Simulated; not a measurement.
# Charge state −1 of H_N in GaN (P6_3mc), part 2 of 2

Wanted: the geometry of H_N at charge −1 in GaN (P6_3mc), and the states that it brings. We take a cell of 72 host atoms with 1 N taken out and 1 H put in.

Plane-wave PAW DFT, r2SCAN; relaxation and single points of a defect supercell at fixed charge in a uniform background.

So far: Starting point; Relaxing the atoms, r2SCAN.

## 3. Single point

Level of this step: plane-wave PAW DFT, r2SCAN; single point of a charged defect supercell on the structure relaxed with r2SCAN; PAW set soft_1.

Defect states can disperse in a cell of this size, so the energy is taken again at a 2×2×2 shifted mesh, on the relaxed structure. This run also reports how far each state near the gap is spread, and the spin density at the nuclei.

The sampling is now a 2×2×2 shifted mesh.

Input file qm1_M1.point/input.yaml:

```yaml
crystal:
  checkpoint: "../qm1_M1.relax.run"
  host: checkpoint
total_charge: -1
basis:
  ecutwfc: 500
  xc_grid: 2
hamiltonian:
  xc: r2scan
  pseudopotentials: { kind: paw, paw: { folder: soft_1 } }
kpoints:
  mp_grid: { grid: [2, 2, 2], shift: [0.5, 0.5, 0.5] }
magnetization:
  spin_polarized: true
  initial_magnetization: 1
  spin_locking: { lock_magnetization: hard }
scf:
  occupations: { method: fermi_dirac, width: 0.01 }
  max_iter: 80
output:
  forces: true
  eigenvalues: true
  charged_corrections:
    epsilon: [5.83, 5.83, 6.02]
    static_epsilon: [10.1, 10.1, 11.19]
    defect_position: [0.555556, 0.444444, 0.437947]
  eigenstates: { localisation: true }
  populations: true
  efg: {}
checkpoint:
  read: "../qm1_M1.relax.run"
  write: "../qm1_M1.point.run"
  compress: false
  write_wavefunctions: false
  write_every: 100000
```

Launch:

```bash
> dft run input.yaml --threads 4 --pin off --max-ram 15073MiB --backend cpu --events-out ev --progress --plain --runs-dir out
```

Numbers of over 12 decimals in the logs are rounded to 6 here.

The log of the run:

```text
[...]
crystal.checkpoint: the structure is that of <dir>, a `relax` run, at its step 14: its result, under r2scan at a charge of -1 e; 72 atoms read, 0 with a starting moment; crystal.structure_sha256 for this input is
[...]
Crystal: 72 atoms, lattice volume = 818.845 Å³
Basis set: ecut = 500 eV, 20899 PW (Γ), exchange–correlation on 144×144×160 points (8 copies of the dense FFT grid, shifted against one another)
Bands: 395, of which v1, the nominal top of the filled ones, is band 323 counted from 1 (322 counted from 0)
Symmetry: 1 space group operations
[...]
k-points: 4 of 8 (time reversal used)
[...]
Stability of the state it starts from, as read at its close in the collinear treatment: not read, because the mixer in use, unlike msr1, does not test its closes by its own steps (another_mixer); its run was given moments
Starting moments: Σ|m| = 1 μB on 72 of 72 sites; this step starts from the density that it was given
[...]
SCF iter  11: F=-149964.453569 eV  HF=-149964.453569 eV  |F-HF|=2.91e-11  |Δ(HF+E_count)|=   1.43e-8  Δρ=7.08e-7 (↑7.08e-7 ↓6.91e-7)  dr2=7.97e-9  dr2_τ=6.74e-11  dr2_m=3.05e-10  M=1.000 μB ∫|m|=1.171 μB  ethr=6.98e-12  ⟨swp⟩=3.0  Hψ=7000  notcnv=0
SCF 1 converged in 11 iterations: F = -149964.453569 eV  dr2 = 7.97e-9
[...]
this state was not tested for a lower state beside it, because the mixer in use, unlike msr1, does not test its closes by its own steps (another_mixer; see scf.mixing.algorithm and scf.lower_state_search)
SCF converged after 11 iterations
Magnetization: 1.0000 μB (323.0000 up, 322.0000 down)
Absolute magnetization: 1.1611 μB (∫|ρ↑−ρ↓|, with the PAW one-centre terms)
[...]
Per-site moments (μB) at R_I (Å): [(-4.276463298153248e-6, 0.803623), (-0.000232248, 0.800587), (0.041057, 0.788737), [... 69 left out ...]
Free energy (F): -149964.453569 eV
[...]
Internal energy: -149964.453569 eV  (E = F + TS)
E sigma→0 (E₀):  -149964.453569 eV
Fermi energy:    12.219777 (↑ 12.255866, ↓ 11.594462) eV
[...]
--- Forces (eV/Å), atoms counted from 1 ---
  atom   1  Ga    -0.00629468     0.00032832    -0.06990588
  atom   2  Ga    -0.02801640     0.01253264     0.02657046
  [... 8 atoms left out ...]
  atom  11  N      0.03330824    -0.04465824    -0.00422499
  [... 14 atoms left out ...]
  atom  26  Ga     0.08662650    -0.05420532     0.02457188
  atom  27  N      0.01945698    -0.04112076    -0.00952239
  [... 4 atoms left out ...]
  atom  32  N     -0.02808311     0.01116724    -0.00318158
  atom  33  Ga    -0.07804870    -0.03777159    -0.00989829
  atom  34  Ga    -0.04618153     0.06681137     0.02175068
  atom  35  H      0.09191234     0.02321054    -0.10473871
  atom  36  N     -0.02200696     0.00882383    -0.01710274
  [... 21 atoms left out ...]
  atom  58  Ga     0.07241103     0.00266552     0.11737230
  atom  59  N     -0.03132221     0.00624851    -0.00224159
  [... 13 atoms left out ...]
  max |Σ_I F_I| component: 4.61e-3 eV/Å
--- PAW observables at the nuclei: V_zz in 10²¹ V/m², potentials from the cell's mean, atoms counted from 1 ---
  [... 20 lines on atoms farther from the defect left out ...]
  atom  11  N  V_zz =    +1.531071   η = 0.3090   by run symmetry: allowed
            electrostatic potential = -517.752432 V   contact ρ = 1412.910947 e/Å³   contact ρ_s (e/Å³): all electrons +0.136513, valence +0.141044
  [... 28 lines on atoms farther from the defect left out ...]
  atom  26  Ga V_zz =    -3.928088   η = 0.7660   by run symmetry: allowed
[...]
atom  27  N  V_zz =    +0.304039   η = 0.8405   by run symmetry: allowed
[...]
atom  32  N  V_zz =    -0.319763   η = 0.7416   by run symmetry: allowed
[...]
atom  33  Ga V_zz =    -3.913046   η = 0.8424   by run symmetry: allowed
[...]
atom  34  Ga V_zz =    +5.986943   η = 0.2123   by run symmetry: allowed
[...]
atom  35  H  V_zz =    +1.107921   η = 0.1791   by run symmetry: allowed
[...]
atom  36  N  V_zz =    -0.276319   η = 0.6006   by run symmetry: allowed
[...]
atom  58  Ga V_zz =    +6.905376   η = 0.5337   by run symmetry: allowed
[...]
atom  59  N  V_zz =    +1.668456   η = 0.3567   by run symmetry: allowed
[...]
F Makov-Payne    = n/a  (the rows are of the electrons' constant alone; dft place-levels tells what screens the charge)
[...]
--- Band table (eV; the first three rows and the last of 8) ---
[...]
[... further k-points left out ...]
--- Löwdin populations: 72 sites ---
  site symbol       q [e]    m [muB]
     0     Ga     12.1561     0.0024
     1     Ga     12.1671    -0.0001
  [... 8 atoms left out ...]
    10      N      5.8008     0.0098
  [... 14 atoms left out ...]
    25     Ga     12.3774     0.2472
    26      N      5.8133     0.0078
  [... 4 atoms left out ...]
    31      N      5.8197     0.0615
    32     Ga     12.3696     0.2245
    33     Ga     12.4553     0.0581
    34      H      1.1269    -0.0200
    35      N      5.8193     0.0335
  [... 21 atoms left out ...]
    57     Ga     12.5059     0.0553
    58      N      5.7982     0.0054
  [... 13 atoms left out ...]
  spilling = 0.001776 (of n_electrons = 645.000000)
```

Elapsed: 6.4 min, on 4 threads of Arm Neoverse V2, shared host; peak memory 8 GiB; 25 min of CPU time.

Under r2SCAN at a 2×2×2 shifted mesh the largest force component on this structure is 0.12 eV/Å, so it isn't at rest in these settings.

From eigenstates.tsv, first k-point; energies on the run's zero. The participation number counts the atoms that a state is spread over, of 72; bands count from 0.

```
spin  band  energy (eV)  occupation  participation  largest share on  share
down   316        8.753        1.00           41.0               N39   0.06
down   317        8.777        1.00           38.8               N39   0.06
down   318        8.813        1.00           40.8               N59   0.05
down   319        8.992        1.00           45.1               N51   0.03
down   320        9.027        1.00           45.0               N52   0.04
down   321       10.481        1.00            9.8              Ga58   0.21
down   322       12.615        0.00           15.2              Ga26   0.14
down   323       12.967        0.00           16.5              Ga34   0.13
down   324       13.423        0.00           67.8              Ga58   0.02
down   325       14.183        0.00           62.3              Ga14   0.04
down   326       14.281        0.00           63.6               N39   0.03
  up   317        8.756        1.00           39.1               N39   0.06
  up   318        8.797        1.00           39.5               N59   0.04
  up   319        8.976        1.00           44.7               N51   0.03
  up   320        9.012        1.00           44.9               N52   0.04
  up   321       10.409        1.00           10.1              Ga58   0.21
  up   322       11.761        1.00           13.1              Ga26   0.15
  up   323       12.853        0.00           15.5              Ga34   0.14
  up   324       13.401        0.00           68.0               N55   0.02
  up   325       14.116        0.00           59.8              Ga58   0.04
  up   326       14.233        0.00           64.1               N23   0.03
  up   327       14.260        0.00           61.9               N55   0.03
```

Under r2SCAN at the first k-point of a 2×2×2 shifted mesh, the highest filled state is spin up, spread over 13 of 72 atoms, and the lowest empty one, 0.85 eV above it, is spin down, spread over 15 of 72 atoms.

Löwdin populations of the atoms near the centre, and their excess over far atoms of the same element, which can also hold differences between inequivalent host sites (the log counts sites from 0):

```
atom  distance from the centre (Å)  electrons  excess
 H35                          1.01      1.127       -
Ga34                          1.76     12.455   0.294
Ga58                          1.78     12.506   0.345
Ga26                          1.96     12.377   0.217
Ga33                          2.04     12.370   0.209
 N11                          3.08      5.801  -0.026
 N59                          3.10      5.798  -0.029
 N27                          3.13      5.813  -0.014
```

The largest moments in the atoms' spheres: N32 0.05, N60 0.05, N3 0.04, N36 0.03, N67 0.03, Ga26 0.03 μB.

Isotropic hyperfine couplings from the contact spin densities (Fermi contact term with core polarisation, no dipolar part), the largest:

```
atom  isotope  distance from the centre (Å)  contact spin density (e/Å³)  A (MHz)
Ga26     69Ga                          1.96                         9.44   1505.2
Ga33     69Ga                          2.04                         7.60   1212.4
Ga58     69Ga                          1.78                        0.719    114.6
Ga62     69Ga                          4.93                        0.500     79.6
Ga18     69Ga                          4.89                        0.319     50.8
Ga38     69Ga                          4.92                        0.305     48.7
 H35       1H                          1.01                      -0.0684    -45.3
Ga29     69Ga                          4.54                        0.258     41.1
 N32      14N                          3.22                        0.790     37.8
 N60      14N                          3.23                        0.691     33.1
```

From the caveats of place-levels on the r2SCAN run of this state at a 2×2×2 shifted mesh, each cut to its opening words:

- charge −1 (1 μB): a band-filling correction moves a carrier to the host's band edge, which changes its energy by -0.294 eV
- charge −1 (1 μB): its displacements don't fall off away from the defect: farther atoms stand 0.016 Å off the host's places
- charge −1 (1 μB): flagged: stability check not made

## 4. Summary of results

* charge: −1
* total moment: 1.00 μB, locked in the input
* energy gained in the first finished relaxation of this state as set up: 3.27 eV, from the randomly displaced start
* largest displacement from the ideal sites: 1.01 Å
* neighbours of H35: Ga 1.65, Ga 1.69, Ga 2.33, N 2.42, N 2.52, Ga 2.70, Ga 2.72 Å
* move of H35 off its site: 1.01 Å
* highest filled state at the first k-point: spin up, spread over 13 of 72 atoms
* lowest empty state at the first k-point: 0.85 eV above it, spin down, spread over 15 of 72 atoms

What this shows: At charge −1 the cell relaxes by 3.27 eV from its start (a figure that depends in part on that start) in its first finished relaxation; after the last one (r2SCAN) atoms stand up to 1.01 Å from the ideal sites; at the first k-point the highest filled state is spread over 13 of 72 atoms and the lowest empty one lies 0.85 eV above it. place-levels (r2SCAN) holds charge −1 at 1 μB, and puts (0/−1) at 2.90 eV (with band filling) above the valence top, with a gap of 2.35 eV. The energy fell by 3.274 eV from the randomly displaced start; against the sites as typed, H35 ends farthest off, by 1.01 Å, once the mean shift is taken out. H35 ends 1.01 Å from where it was put, so the defect's name tells the start alone. Against a neutral run at the same places, place-levels reads the difference in charge as narrow (1.32 Å where it is widest against the cell, wide from 1.43 Å); the carrier so read can be that of either run. Under r2SCAN at a 2×2×2 shifted mesh, the place-levels run that reads this state adds a band-filling term of -0.29 eV, which it does where it finds carriers beyond a band edge of the host. What this leaves open: r2SCAN makes the gap too small and tends to spread out bound carriers; force components of up to 0.12 eV/Å remain in a run at the final settings.

[Logs are printed without paths, hosts, clocks, repeated set-up lines and the standing remarks that a program may print on its own settings, such as how far it seeks lower states.]

[Hosts, paths, dates, database ids (printed as entryN), source tags and the programs' standing remarks are cut or masked in the printed files.]

[A defect's name tells the site on which it was built; relaxed atoms can leave that site.]

[For some hosts the program warned that the k-mesh of the response run may be too coarse for force constants and the static dielectric constant; such warnings are not shown here.]
